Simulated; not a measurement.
# Tc of Re (P6_3/mmc) from its phonons, part 2 of 2

Each step names its level of theory.

So far, log mean phonon energy ħω_log (meV): step 2 (electron–phonon run: the database cell, unrelaxed) 15.2.

**3. Resistivity: PseudoDojo files**

Another set of potentials is tried, at its own relaxed cell, which can differ from that of the runs before.

This step: DFT PBE, scalar-relativistic, plane waves, PseudoDojo norm-conserving pseudopotentials.

The input, input.yaml:

```yaml
crystal:
  lattice:
    - [2.7724344969, 0.0, 0.0]
    - [-1.3862172485, 2.4009987047, 0.0]
    - [0.0, 0.0, 4.4885243737]
  atoms:
    - { symbol: Re, position: [0.3333333333, 0.6666666667, 0.25] }
    - { symbol: Re, position: [0.6666666667, 0.3333333333, 0.75] }
kpoints:
  mp_grid: { grid: [9, 9, 6] }
hamiltonian:
  xc: pbe
  pseudopotentials: { kind: nc, accuracy: standard }
scf:
  occupations: { method: methfessel_paxton, width: 0.2 }
output:
  eigenvalues: true
phonons:
  method: dfpt
  qmesh: [3, 3, 2]
  temperatures: { t_max: 1000, t_step: 50 }
  qpath:
    path:
      - [[0.0, 0.0, 0.0], [0.5, 0.0, 0.0], [0.33333333, 0.33333333, 0.0], [0.0, 0.0, 0.0], [0.0, 0.0, 0.5], [0.5, 0.0, 0.5], [0.33333333, 0.33333333, 0.5], [0.0, 0.0, 0.5]]
      - [[0.5, 0.0, 0.5], [0.5, 0.0, 0.0]]
      - [[0.33333333, 0.33333333, 0.5], [0.33333333, 0.33333333, 0.0]]
    npoints: 10
  electrical_resistivity:
    mesh: [18, 18, 8]
    temperatures: [20.0, 50.0, 80.0, 100.0, 150.0, 200.0, 273.0, 300.0, 400.0, 500.0, 600.0, 800.0]
  superconductivity: { mesh: [18, 18, 8], eliashberg_equations: false }
```

Command:

```console
> dft run input.yaml --threads 4 --pin off --max-ram 10240MiB --backend cpu --events-out ev --progress --plain --runs-dir out
```

Numbers of over 12 decimals in the logs are rounded to 6 here.

Output:

```text
[...]
Crystal: 2 atoms, lattice volume = 29.878 Å³
Basis set: ecut = 979.609905 eV, 2069 PW (Γ), exchange–correlation on 60×60×96 points (8 copies of the dense FFT grid, shifted against one another)
Bands: 19, of which v1, the nominal top of the filled ones, is band 15 counted from 1 (14 counted from 0)
Symmetry: 24 space group operations
k-points: 48 of 486
[...]
SCF iter   1: F=—  HF=-4723.921143 eV  |F-HF|=—  |Δ(HF+E_count)|=         —  Δρ=5.98e-2  dr2=1.01e0  ethr=3.10e-3  ⟨swp⟩=6.1  Hψ=4709  notcnv=0
[...]
SCF iter   8: F=-4723.568084 eV  HF=-4723.568084 eV  |F-HF|=1.82e-12  |Δ(HF+E_count)|=  5.28e-11  S|Δr|=    0.00e0  Δρ=1.10e-7  dr2=1.06e-12  ethr=1.00e-12  ⟨swp⟩=10.4  Hψ=6850  notcnv=0
SCF 1 converged in 8 iterations: F = -4723.568084 eV  dr2 = 1.06e-12
NSCF: frozen V_eff on 48 k-points
[...]
SCF iter   1: F=—  HF=-4723.921143 eV  |F-HF|=—  |Δ(HF+E_count)|=         —  Δρ=5.98e-2  dr2=1.01e0  ethr=3.10e-3  ⟨swp⟩=6.1  Hψ=4709  notcnv=0
[...]
SCF iter   8: F=-4723.568084 eV  HF=-4723.568084 eV  |F-HF|=9.09e-13  |Δ(HF+E_count)|=  5.37e-11  S|Δr|=    0.00e0  Δρ=1.10e-7  dr2=1.08e-12  ethr=1.00e-12  ⟨swp⟩=4.2  Hψ=3206  notcnv=0
SCF 2 converged in 8 iterations: F = -4723.568084 eV  dr2 = 1.08e-12
[...]
SCF converged after 8 iterations
[...]
Free energy (F): -4723.568084 eV
[...]
Internal energy: -4723.569447 eV  (E = F + TS)
E sigma→0 (E₀):  -4723.568425 eV
Entropy (-TS):   0.001363 eV (0.682 meV/atom)
Fermi energy:    23.752133 eV
[...]
--- Band table (eV; the first three rows and the last of 48) ---
  k-point 0: bands = [... 11 lower, 22.2175, 22.2175, 23.0282, 23.0282, 23.9582, 23.9582, 24.2744, 27.0477]
  k-point 1: bands = [... 11 lower, 22.0851, 22.0851, 22.8367, 22.8367, 23.4296, 24.3837, 24.3837, 27.0662]
  k-point 2: bands = [... 11 lower, 21.9745, 21.9745, 22.0213, 22.4356, 22.4356, 25.2977, 25.2977, 26.8860]
  k-point 47: bands = [... 11 lower, 20.0887, 21.6215, 21.6215, 23.8098, 23.8098, 27.0441, 27.0441, 33.1182]
[...]
ASR residual: 1.756e-4 → 0.000e0 eV/Å²; symmetrization residual: 6.354e-10 eV/Å²
  ASR residual per site (eV/Å²): 1.76e-4 1.76e-4
  Γ frequencies (cm⁻¹): 0.00 0.00 0.00 104.93 104.93 117.43
--- Phonons (arbitrary-q DFPT): 6 irreducible q on the 3×3×2 mesh ---
[...]
interpolated dispersion: 93 rows × 6 modes
[...]
--- Electrical resistivity: potentials and phonons of a 3×3×2 supercell ---
[...]
at the Fermi level of each mesh (of a tensor a third of its trace):
[...]
18×18×8                     0.7604              7.5463    0.7276    0.6958          14.366
          9×9×4                     0.8344              7.6380    0.8612    0.8207          13.626
  resistivity on the deck's mesh, µΩ·cm:
[...]
20.00     1.8968e-2              no     2.1143e-2     2.1143e-2     1.4619e-2       4.0878e-2         2.3911e-2
     50.00     7.6741e-1              no     8.4274e-1     8.4274e-1     6.1675e-1        1.0092e0         8.1375e-1
     80.00      2.3884e0              no      2.6319e0      2.6319e0      1.9015e0        2.6979e0          2.4709e0
    100.00      3.5729e0              no      3.9459e0      3.9459e0      2.8269e0        3.8804e0          3.6682e0
    150.00      6.4489e0              no      7.1424e0      7.1424e0      5.0619e0        6.7708e0          6.5683e0
    200.00      9.1852e0              no      1.0183e1      1.0183e1      7.1905e0        9.5642e0          9.3298e0
    273.00      1.3068e1              no      1.4491e1      1.4491e1      1.0221e1        1.3564e1          1.3251e1
    300.00      1.4492e1              no      1.6070e1      1.6070e1      1.1335e1        1.5036e1          1.4689e1
    400.00      1.9763e1              no      2.1909e1      2.1909e1      1.5470e1        2.0506e1          2.0011e1
    500.00      2.5070e1              no      2.7783e1      2.7783e1      1.9644e1        2.6036e1          2.5365e1
    600.00      3.0421e1              no      3.3700e1      3.3700e1      2.3861e1        3.1624e1          3.0758e1
    800.00      4.1200e1              no      4.5613e1      4.5613e1      3.2373e1        4.2899e1          4.1612e1
[...]
vibrations of 18 cells: unjudged by the run; compare a larger repeat
[...]
--- Superconductivity: potentials and phonons of a 3×3×2 supercell ---
[...]
mesh         λ    ħω_log (meV)  μ* declared at (meV)
        18×18×8    0.7276          14.366               15.879
          9×9×4    0.8612          13.626               15.429
  λ by the species' shares of the modes' patterns: Re 0.7276
[...]
0.08      7.358         7.658             -             -             -             -              -
      0.10      6.356         6.592             -             -             -             -              -
      0.12      5.407         5.591             -             -             -             -              -
      0.13      4.954         5.116             -             -             -             -              -
      0.14      4.518         4.660             -             -             -             -              -
      0.16      3.696         3.804             -             -             -             -              -
      0.20      2.284         2.342             -             -             -             -              -
[...]
vibrations of 18 cells: unjudged by the run; compare a larger repeat
[...]
```

Elapsed: 3.7 min, on 4 threads of Intel Xeon Platinum 8488C (Sapphire Rapids), shared host; peak memory 2.5 GiB.

This step gave:

| Quantity | Value |
| --- | --- |
| volume per atom | 14.94 Å³ |
| zero point energy | 0.05042 eV/cell |
| highest frequency, solved or plainly interpolated | 207.2 cm⁻¹ |
| Debye temperature (second moment) | 261 K |
| resistivity at 300 K | 14.49 μΩ cm, mean of the axes |
| coupling constant λ | 0.7276 |
| density of states at the Fermi level | 0.7604 states/eV a spin and cell |
| log mean phonon energy ħω_log | 14.37 meV |
| transport coupling constant λ_tr | 0.6609, 0.6609, 0.7656 (xx, yy, zz) |
| Drude plasma energy | 6.9, 6.9, 8.697 eV (xx, yy, zz) |
| resistivity times mean free path | 7.1, 7.1, 4.547 × 10⁻¹⁶ Ω m² (xx, yy, zz) |
| second-moment phonon energy ħω₂ | 15.88 meV |
| coupling λ by branch | 0.162, 0.161, 0.114, 0.123, 0.0853, 0.0824 (branches by rank of frequency) |

Transition temperatures:

| μ* | McMillan Tc (K) | Allen–Dynes Tc (K) |
| --- | --- | --- |
| 0.08 | 7.36 | 7.66 |
| 0.1 | 6.36 | 6.59 |
| 0.12 | 5.41 | 5.59 |
| 0.13 | 4.95 | 5.12 |
| 0.14 | 4.52 | 4.66 |
| 0.16 | 3.7 | 3.8 |
| 0.2 | 2.28 | 2.34 |

**4. Resistivity: finite displacements**

Finite displacements in a supercell are the other road to force constants and couplings; here with the base functional.

This step: DFT PBE, scalar-relativistic, plane waves, PAW.

Edit input.yaml of step 3 so:

```diff
@@ -2,5 +2,5 @@
   lattice:
-    - [2.7724344969, 0.0, 0.0]
-    - [-1.3862172485, 2.4009987047, 0.0]
-    - [0.0, 0.0, 4.4885243737]
+    - [2.7729122358, 0.0, 0.0]
+    - [-1.3864561179, 2.4014124387, 0.0]
+    - [0.0, 0.0, 4.4890592671]
   atoms:
@@ -12,3 +12,2 @@
   xc: pbe
-  pseudopotentials: { kind: nc, accuracy: standard }
 scf:
@@ -18,4 +17,4 @@
 phonons:
-  method: dfpt
-  qmesh: [3, 3, 2]
+  method: fd
+  supercell: [3, 3, 2]
   temperatures: { t_max: 1000, t_step: 50 }
```

Output:

```text
[...]
Crystal: 36 atoms, lattice volume = 538.060 Å³
Basis set: ecut = 420 eV, 10543 PW (Γ), exchange–correlation on 120×120×128 points (8 copies of the dense FFT grid, shifted against one another)
Bands: 342, of which v1, the nominal top of the filled ones, is band 270 counted from 1 (269 counted from 0)
Symmetry: 432 space group operations
k-points: 6 of 27
[...]
SCF iter   1: F=—  HF=-391250.745736 eV  |F-HF|=—  |Δ(HF+E_count)|=         —  Δρ=2.75e-8  dr2=1.16e-12  ethr=1.00e-12  ⟨swp⟩=3.0  Hψ=5092  notcnv=0
[...]
SCF iter   2: F=-391250.745736 eV  HF=-391250.745736 eV  |F-HF|=5.82e-11  |Δ(HF+E_count)|=  1.75e-10  S|Δr|=    0.00e0  Δρ=1.50e-8  dr2=3.87e-13  ethr=1.00e-12  ⟨swp⟩=2.0  Hψ=3672  notcnv=0
SCF 1 converged in 2 iterations: F = -391250.745736 eV  dr2 = 3.87e-13
[...]
Symmetry: 1 space group operations
k-points: 14 of 27 (time reversal used)
iter 1 solved again at ethr=1.77e-8 eV; its pass at ethr=3.10e-3 eV (dr2=9.56e-5 eV) is discarded
[...]
SCF iter   7: F=-391250.745694 eV  HF=-391250.745694 eV  |F-HF|=0.00e0  |Δ(HF+E_count)|=  5.82e-11  S|Δr|=    0.00e0  Δρ=1.23e-8  dr2=2.44e-12  ethr=1.00e-12  ⟨swp⟩=4.9  Hψ=14708  notcnv=0
SCF 2 converged in 7 iterations: F = -391250.745694 eV  dr2 = 2.44e-12
[...]
Crystal: 2 atoms, lattice volume = 29.892 Å³
Basis set: ecut = 420 eV, 579 PW (Γ), exchange–correlation on 40×40×64 points (8 copies of the dense FFT grid, shifted against one another)
Bands: 19, of which v1, the nominal top of the filled ones, is band 15 counted from 1 (14 counted from 0)
Symmetry: 24 space group operations
k-points: 48 of 486
[...]
SCF iter   1: F=—  HF=-21736.149232 eV  |F-HF|=—  |Δ(HF+E_count)|=         —  Δρ=7.94e-3  dr2=6.97e-3  ethr=1.77e-3  ⟨swp⟩=5.1  Hψ=4017  notcnv=0
[...]
SCF iter   7: F=-21736.152541 eV  HF=-21736.152541 eV  |F-HF|=3.64e-12  |Δ(HF+E_count)|=  1.71e-10  S|Δr|=    0.00e0  Δρ=1.96e-7  dr2=3.36e-12  ethr=1.00e-12  ⟨swp⟩=3.0  Hψ=2031  notcnv=0
SCF 3 converged in 7 iterations: F = -21736.152541 eV  dr2 = 3.36e-12
[...]
SCF converged after 2 iterations
[...]
Free energy (F): -391250.745736 eV
[...]
Internal energy: -391250.772199 eV  (E = F + TS)
E sigma→0 (E₀):  -391250.752352 eV
Entropy (-TS):   0.026463 eV (0.735 meV/atom)
Fermi energy:    23.565287 eV
[...]
--- Band table (eV; the first three rows and the last of 6) ---
  k-point 0: bands = [... 266 lower, 23.6214, 23.7686, 23.7686, 23.8294, 23.8294, 23.8294, 23.8294, 23.8294, ... 68 higher]
  k-point 1: bands = [... 266 lower, 23.0320, 23.2537, 23.3647, 23.3647, 23.4484, 23.4484, 24.1945, 24.1945, ... 68 higher]
  k-point 2: bands = [... 266 lower, 23.5670, 23.5670, 23.5670, 23.6033, 23.7282, 23.7282, 23.7282, 23.7282, ... 68 higher]
  k-point 5: bands = [... 266 lower, 23.2914, 23.4927, 23.4927, 23.4927, 23.7703, 23.7703, 23.7703, 23.7847, ... 68 higher]
--- Phonons: 1 displaced member + reference (amplitude 0.0025 Å, Σ member SCF iterations 7) ---
  symmetry images taken by strict's conditions (phonons.symmetry_images: auto; settled by the scattering of the electrons by the phonons, which is asked for)
  ASR residual: 3.464e-5 → 0.000e0 eV/Å²; symmetrization residual: 1.343e-5 eV/Å²
  largest component of a force at the reference: 1.9e-17 eV/Å
  ASR residual per site (eV/Å²): 3.46e-5 3.46e-5
  Γ frequencies (cm⁻¹): 0.00 0.00 0.00 105.58 105.58 115.84
[...]
--- Electrical resistivity: potentials and phonons of a 3×3×2 supercell ---
[...]
at the Fermi level of each mesh (of a tensor a third of its trace):
[...]
18×18×8                     0.7615              7.5634    0.7378    0.7048          14.246
          9×9×4                     0.8347              7.6498    0.8746    0.8328          13.465
  resistivity on the deck's mesh, µΩ·cm:
[...]
20.00     1.9968e-2              no     2.2225e-2     2.2225e-2     1.5454e-2       4.3180e-2         2.5252e-2
     50.00     7.8132e-1              no     8.5683e-1     8.5683e-1     6.3031e-1        1.0271e0         8.2887e-1
     80.00      2.4166e0              no      2.6603e0      2.6603e0      1.9292e0        2.7311e0          2.5006e0
    100.00      3.6089e0              no      3.9821e0      3.9821e0      2.8625e0        3.9228e0          3.7060e0
    150.00      6.5020e0              no      7.1955e0      7.1955e0      5.1151e0        6.8344e0          6.6240e0
    200.00      9.2545e0              no      1.0251e1      1.0251e1      7.2609e0        9.6482e0          9.4024e0
    273.00      1.3161e1              no      1.4583e1      1.4583e1      1.0317e1        1.3677e1          1.3349e1
    300.00      1.4594e1              no      1.6170e1      1.6170e1      1.1441e1        1.5160e1          1.4796e1
    400.00      1.9898e1              no      2.2042e1      2.2042e1      1.5609e1        2.0672e1          2.0153e1
    500.00      2.5239e1              no      2.7949e1      2.7949e1      1.9819e1        2.6242e1          2.5542e1
    600.00      3.0625e1              no      3.3901e1      3.3901e1      2.4072e1        3.1871e1          3.0973e1
    800.00      4.1470e1              no      4.5880e1      4.5880e1      3.2651e1        4.3224e1          4.1897e1
[...]
vibrations of 18 cells: unjudged by the run; compare a larger repeat
[...]
--- Superconductivity: potentials and phonons of a 3×3×2 supercell ---
[...]
mesh         λ    ħω_log (meV)  μ* declared at (meV)
        18×18×8    0.7378          14.246               15.793
          9×9×4    0.8746          13.465               15.326
  λ by the species' shares of the modes' patterns: Re 0.7378
[...]
0.08      7.509         7.823             -             -             -             -              -
      0.10      6.507         6.755             -             -             -             -              -
      0.12      5.556         5.749             -             -             -             -              -
      0.13      5.101         5.272             -             -             -             -              -
      0.14      4.662         4.812             -             -             -             -              -
      0.16      3.834         3.948             -             -             -             -              -
      0.20      2.401         2.463             -             -             -             -              -
[...]
vibrations of 18 cells: unjudged by the run; compare a larger repeat
[...]
```

The job ended after 4.4 min (4 threads; peak memory 4.7 GiB).

This step gave:

```yaml
volume_per_atom: 14.95 Å³
zero_point_energy: 0.05029 eV/cell
highest_frequency_solved_or_plainly_interpolated: 206.7 cm⁻¹
debye_temperature_second_moment: 260 K
resistivity_at_300_k: 14.59 μΩ cm, mean of the axes
coupling_constant_lambda: 0.7378
density_of_states_at_the_fermi_level: 0.7615 states/eV a spin and cell
log_mean_phonon_energy_omega_log: 14.25 meV
transport_coupling_constant_lambda_tr: 0.6688, 0.6688, 0.7767 (xx, yy, zz)
drude_plasma_energy: 6.918, 6.918, 8.712 eV (xx, yy, zz)
resistivity_times_mean_free_path: 7.073, 7.073, 4.539 × 10⁻¹⁶ Ω m² (xx, yy, zz)
second_moment_phonon_energy_omega: 15.79 meV
coupling_lambda_by_branch: 0.165, 0.164, 0.114, 0.125, 0.086, 0.083 (branches by rank of frequency)
```

Transition temperatures:

| μ* | McMillan Tc (K) | Allen–Dynes Tc (K) |
| --- | --- | --- |
| 0.08 | 7.51 | 7.82 |
| 0.1 | 6.51 | 6.75 |
| 0.12 | 5.56 | 5.75 |
| 0.13 | 5.1 | 5.27 |
| 0.14 | 4.66 | 4.81 |
| 0.16 | 3.83 | 3.95 |
| 0.2 | 2.4 | 2.46 |

The Eliashberg function α²F has structure finer than the step of the table below, so its rows give means over 1 meV, whole bins alone (the curve runs from 0.099 to 25.3 meV). Peaks (meV: height): α²F 13.2: 0.679, 23.9: 0.520; α²F tr 13.2: 0.667, 18.0: 0.470, 23.9: 0.521.

Eliashberg function α²F against phonon energy; means over each step:

| phonon energy (meV) | α²F | α²F tr |
| --- | --- | --- |
| 1 | 1.1e-5 | 0 |
| 2 | 2.4e-4 | 5.2e-5 |
| 3 | 0.00138 | 4.3e-4 |
| 4 | 0.00317 | 0.00134 |
| 5 | 0.00778 | 0.00435 |
| 6 | 0.0250 | 0.0166 |
| 7 | 0.0497 | 0.0348 |
| 8 | 0.0784 | 0.0570 |
| 9 | 0.110 | 0.0835 |
| 10 | 0.151 | 0.124 |
| 11 | 0.206 | 0.181 |
| 12 | 0.332 | 0.309 |
| 13 | 0.529 | 0.510 |
| 14 | 0.589 | 0.563 |
| 15 | 0.486 | 0.476 |
| 16 | 0.433 | 0.439 |
| 17 | 0.389 | 0.405 |
| 18 | 0.425 | 0.453 |
| 19 | 0.297 | 0.317 |
| 20 | 0.195 | 0.185 |
| 21 | 0.240 | 0.230 |
| 22 | 0.241 | 0.268 |
| 23 | 0.338 | 0.372 |
| 24 | 0.407 | 0.406 |

**5. Results**

```yaml
meshes: supercell 3×3×2, k 9×9×6, scattering 18×18×8
coupling_constant_lambda: 0.738
log_mean_phonon_energy_omega_log: 14.2 meV
allen_dynes_tc_at_mu_star_0p1: 6.75 K
allen_dynes_tc_at_mu_star_0p13: 5.27 K
```

What this shows: In the last run (PBE, finite displacements, supercell 3×3×2, k 9×9×6, scattering 18×18×8), with λ = 0.74 and ħω_log = 14.2 meV, Tc at μ* = 0.13 is 5.1 K by McMillan's formula and 5.3 K by Allen and Dynes's. Raising μ* from 0.10 to 0.16 lowers the Allen–Dynes value from 6.8 to 4.0 K. By the run's own test λ is not converged in the fine mesh: it moves by 19 % between the two finest. The run's transport test calls it not converged in the mesh; ρ(300 K) moves by 24 % in the component that moves most. These meshes are coarse. Over the runs, λ takes the values 0.691, 0.728 and 0.738, in the order shown. No spin–orbit coupling, which matters for Re. μ* is a typed number, phonons are harmonic, and spin fluctuations are left out; at μ* = 0.13 McMillan's formula turns 1 % in λ into about 2.7 % in Tc.

[Logs are printed without paths, hosts, clocks, repeated set-up lines and the standing remarks that a program may print on its own settings, such as how far it seeks lower states.]

[Hosts, paths, dates, database ids (printed as entryN), source tags and the programs' standing remarks are cut or masked in the printed files.]
